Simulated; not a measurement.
# LiAg with a Ag vacancy: spectral function in the small cell's zone, part 3 of 3

Wanted: the spectral function A(k,E) of LiAg with a Ag vacancy along the parent's path. Spin–orbit coupling is left out of the bands throughout.

DFT, PBEsol, plane-wave PAW, default files, scalar-relativistic.

So far. Step 2 (The host crystal): At -2.5 GPa the cell is away from the equilibrium volume of this level: left free, it would shrink.

## 4. Effective bands (continued)

Broadened DOS, unweighted empty DOS against E, zero at the Fermi level; read off at these points:

E (eV), broadened DOS, unweighted empty DOS (states/eV/cell) and a bar:
```
    -0.93       0.00 
    -0.62       0.01 
    -0.33       0.39 ##
    -0.03       2.55 ###############
     0.28       4.73 ###########################
     0.57       5.04 #############################
     0.78       5.25 ##############################
     0.97       5.07 #############################
     1.27       4.40 #########################
     1.57       4.70 ###########################
     1.88       5.03 #############################
     2.17       4.25 ########################
     2.48       3.09 ##################
     2.77       3.18 ##################
     3.08       3.85 ######################
     3.27       4.07 #######################
     3.38       3.98 #######################
     3.67       2.98 #################
     4.08       2.36 #############
     4.38       4.02 #######################
     4.58       4.81 ###########################
     4.67       4.70 ###########################
     4.97       4.47 ##########################
     5.28       4.94 ############################
     5.58       4.53 ##########################
```

The spectra weight each projected shell by its atomic cross section (Dirac–Hartree–Slater) and angular factor, for linear light with the analyser at 54.7° from the polarisation. Broadening, on top of any smearing of the DOS itself: a Gaussian of 0.1 eV and a Lorentzian of 0.05 eV plus 0.03 times the binding energy (full widths), Fermi edge at 300 K. Curves are cut 10 eV under the photon energy, above any shell that the free atom's threshold puts out of reach, or at the lower edge of the window: 7.8 eV at 21.2 eV, 7.8 eV at 100 eV, 7.8 eV at 150 eV, 7.8 eV at 1486.7 eV and 7.8 eV at 5950 eV. A star in tables and legends marks shells that hold the states left over by the projection (1.7 % of the filled ones), a stand-in for orbitals that the files don't project on. Dipole terms alone, which is rough above 3 keV; no background, satellites or final-state effects.

How the area divides among the shells (%):

```
shell  21.2 eV  100 eV  150 eV  1486.7 eV  5950 eV
Ag 5s      0.1     3.1     2.9        1.5      8.4
Ag 4d     97.7    94.1    95.6       98.4     91.4
Li 2s      2.1     2.8     1.5        0.0      0.0
```

States with weight above 0.08 nearest the zero at Γ of the zone, within the window kept, -6.0 to 2.0 eV (levels that the program groups as degenerate share a row):

| E (eV) | weight, total |
| --- | --- |
| -6.01 | 0.87 |
| -5.43 | 0.37 |
| -5.29 | 1.22 |
| -4.12 | 0.13 |
| -4.09 | 1.33 |
| -3.92 | 1.19 |

States with weight above 0.08 nearest the zero at X of the zone, within the window kept, -6.0 to 2.0 eV (levels that the program groups as degenerate share a row):

| E (eV) | weight, total |
| --- | --- |
| -5.07 | 0.25 |
| -4.72 | 0.12 |
| -4.50 | 0.99 |
| -4.41 | 0.55 |
| -4.12 | 0.13 |
| -4.09 | 0.34 |
| -3.92 | 0.60 |
| -1.94 | 0.60 |
| -1.24 | 0.95 |
| -1.10 | 0.31 |

States with weight above 0.08 nearest the zero at M of the zone, within the window kept, -6.0 to 2.0 eV (levels that the program groups as degenerate share a row):

```
E (eV)  weight, total
 -5.07           0.40
 -4.72           0.18
 -4.41           0.45
 -4.37           0.99
 -4.12           0.35
 -4.09           0.21
 -3.49           0.33
 -3.47           0.26
  0.04           1.00
  0.65           0.93
```

States with weight above 0.08 nearest the zero at R of the zone, within the window kept, -6.0 to 2.0 eV (levels that the program groups as degenerate share a row):

```csv
E (eV),"weight, total"
-5.37,1.34
-5.14,1.32
-4.12,0.43
-3.47,1.22
```

The largest force component on a free atom is 0.020 eV/Å, so the atoms are at rest for these settings too. At the Fermi level the DOS is 5.56 states/eV a cell.

## 5. Another try

In this try the input is made faulty on purpose, to show what that does.

This step: DFT, PBEsol, plane-wave PAW, default files, scalar-relativistic; changed: hamiltonian.hubbard = {"sites": [{"species": "Li", "l": "f", "u_eff": 30.0}]}, scf.max_iter = 80.

input.yaml

```yaml
crystal:
  lattice:
    - [6.336, 0.0, 0.0]
    - [0.0, 6.336, 0.0]
    - [0.0, 0.0, 6.336]
  atoms:
    - { symbol: Ag, position: [0.25, 0.25, 0.25] }
    - { symbol: Ag, position: [0.25, 0.25, 0.75] }
    - { symbol: Ag, position: [0.25, 0.75, 0.25] }
    - { symbol: Ag, position: [0.25, 0.75, 0.75] }
    - { symbol: Ag, position: [0.75, 0.25, 0.75] }
    - { symbol: Ag, position: [0.75, 0.75, 0.25] }
    - { symbol: Ag, position: [0.75, 0.75, 0.75] }
    - { symbol: Li, position: [0.0, 0.0, 0.0] }
    - { symbol: Li, position: [0.0, 0.0, 0.5] }
    - { symbol: Li, position: [0.0, 0.5, 0.0] }
    - { symbol: Li, position: [0.0, 0.5, 0.5] }
    - { symbol: Li, position: [0.5, 0.0, 0.0] }
    - { symbol: Li, position: [0.5, 0.0, 0.5] }
    - { symbol: Li, position: [0.5, 0.5, 0.0] }
    - { symbol: Li, position: [0.5, 0.5, 0.5] }
kpoints:
  mp_grid: { grid: [6, 6, 6] }
scf:
  occupations: { method: fermi_dirac, width: 0.05 }
  n_extra_bands: 17
  max_iter: 80
hamiltonian:
  xc: pbesol
  pseudopotentials: { kind: paw }
  hubbard: { sites: [{ species: Li, l: f, u_eff: 30.0 }] }
output:
  forces: true
  stress: true
  eigenstates:
    kpoints:
      - [0.0, 0.0, 0.0]
      - [0.0, 0.5, 0.0]
      - [0.5, 0.0, 0.0]
      - [-0.25, -0.25, 0.0]
      - [0.5, 0.5, 0.0]
      - [0.25, 0.25, 0.0]
      - [0.25, 0.25, 0.25]
      - [0.5, 0.5, 0.5]
      - [-0.25, -0.25, -0.25]
      - [-0.25, 0.0, -0.25]
      - [0.5, 0.0, 0.5]
      - [0.25, 0.0, 0.25]
      - [0.0, 0.0, 0.5]
    e_range: [-9.0, 4.0]
    unfold: { supercell_matrix: [[2, 0, 0], [0, 2, 0], [0, 0, 2]] }
```

On the command line:

```console
$ dft run input.yaml --threads 2 --pin off --max-ram 6144MiB --backend cpu --events-out ev --progress --plain --runs-dir out
```

Numbers of over 12 decimals in the logs are rounded to 6 here.

The program printed:

```text
Error: inconsistent input (hamiltonian.hubbard.sites[].l, hamiltonian.hubbard.sites[].shell): the file of Li doesn't list 4f, and it can't be added: PBE doesn't bind the shell 4f of the free atom, whose level lies at +0.99 eV. Type an atom or ion with it (hamiltonian.pseudopotentials.projection_atoms), take another file or name another shell
```

It took 0.15 s on 2 threads of Arm Neoverse V1, shared host; peak memory 0.082 GiB.

The input was rejected at the start.

The program's message: “Error: inconsistent input (hamiltonian.hubbard.sites[].l, hamiltonian.hubbard.sites[].shell): the file of Li doesn't list 4f, and it can't be added: PBE doesn't bind the shell 4f of the free atom, who …”

The change that led to it: hamiltonian.hubbard.

## 6. What came out

```
least gap of the main run, on its meshes and path                                                       : under 0.05 eV or none
weight of the stored levels near the edges (6 eV each way at most) held by levels of under half a state : 48 %, in 15.7 levels a point
strongest listed peak within 13 eV of the zero, at 1486.7 eV                                            : 4.5 eV binding, mostly Ag 4d
strongest listed peak within 13 eV of the zero, at 21.2 eV                                              : 4.5 eV binding, mostly Ag 4d
Ag 4d centre of the filled part                                                                         : -4.53 eV (9.9 states an atom)
```

In LiAg with a Ag vacancy, 27 % of the unfolded weight of the stored levels near the edges (6 eV each way at most) lies in levels of weight 0.8 or more, which follow one band of the small cell, and 48 % in levels under 0.5; close or degenerate levels can share a band's weight without a visible splitting, and the cell has no clear gap on its mesh. Semilocal functionals put filled localised shells such as Ag 4d too near the top of the filled states. Spin–orbit coupling is left out, which matters for the heavy atoms here. Point labels of the unfolded spectra are those of the small cell's ideal zone; band tables of other cells use their own zones, and a strained cell shifts the points a little. One cell of 15 atoms and one direction of each star were sampled; over many such cells the split levels would merge into broadened bands.

[Logs are printed without paths, hosts, clocks, repeated set-up lines and the standing remarks that a program may print on its own settings, such as how far it seeks lower states.]

[Hosts, paths, dates, database ids (printed as entryN), source tags and the programs' standing remarks are cut or masked in the printed files.]

[Maps of the electrostatic potential energy from the program leave out the sawtooth potential of an applied field or a dipole correction, so their vacuum need not be flat; work functions include it.]
